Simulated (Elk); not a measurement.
# HRh: energy over the lowest against total spin moment, fitted and tested on a withheld row

System: HRh, 1 H and 1 Rh in the cell, space group Fm-3m. Cell as run: a = 2.846, b = 2.846, c = 2.846 Å, angles 60.0, 60.0, 60.0°, 2 atoms. From the study “HRh: energy against a fixed spin moment”.

Method: LDA (Perdew-Wang); all-electron APW+lo (Elk 11.2.3 (patched build)). Settings shared by all rows: 10×10×10 k-mesh, RK_max 7, smearing width 0.136057 eV.

Results; the value marked ? is withheld:

```csv
total spin moment (μB a cell),energy over the lowest (meV a cell)
0,0.00
0.099946,0.58
0.19998,2.34
0.30004,?
0.39987,9.99
0.49996,16.41
0.59999,25.38
```

Q: Choose a law, fit it, and give the withheld energy over the lowest (total spin moment = 0.30004 μB a cell).

**Law.** Time reversal makes the energy at fixed moment even in the moment, so it is expanded as a Landau series in M². In symbols, E = c0 + c2 M² + c4 M⁴ + c6 M⁶, with energy over the lowest in meV a cell.

**Fit.** Least squares on 6 rows gives c0 = -0.0054505, c2 = 58.0985, c4 = 21.2243 and c6 = 36.8375.

```csv
total spin moment (μB a cell),computed,fit,computed − fit
0,0.00,-0.005,0.005
0.099946,0.58,0.577,0.003
0.19998,2.34,2.354,-0.014
0.39987,9.99,9.977,0.013
0.49996,16.41,16.418,-0.008
0.59999,25.38,25.378,0.002
```

Its quadratic term is positive, which makes M = 0 a minimum of the fitted curve.

**Prediction.** At total spin moment = 0.30004 μB a cell the law predicts 5.424 meV a cell. The computed value is 5.41 meV a cell, 0.014 below the prediction (0.3 % of it). The row lies between fitted rows, so this is an interpolation. The miss is 1.5 times the rms residual of the fit, 0.009.

Wall times in the study that this comes from, which may hold more runs than are used here (Elk, LDA, LAPW, spin-polarised, HRh, 2 atoms, k-mesh 10×10×10): 8 runs, 5.4 to 56 s each, on 2 threads of Intel Xeon Platinum 8375C at 2.90GHz (Ice Lake), shared host.

[Logs and program files are shortened in this print: banners, set-up blocks, solver, clock and traceback lines can be left out without a mark of their own.]

[Logs are printed without paths, hosts, clocks, repeated set-up lines and the standing remarks that a program may print on its own settings, such as how far it seeks lower states.]

[Hosts, paths, dates, database ids (printed as entryN), source tags and the programs' standing remarks are cut or masked in the printed files.]

[Where a cell is said to come from a database of computed structures, the database is the Materials Project.]
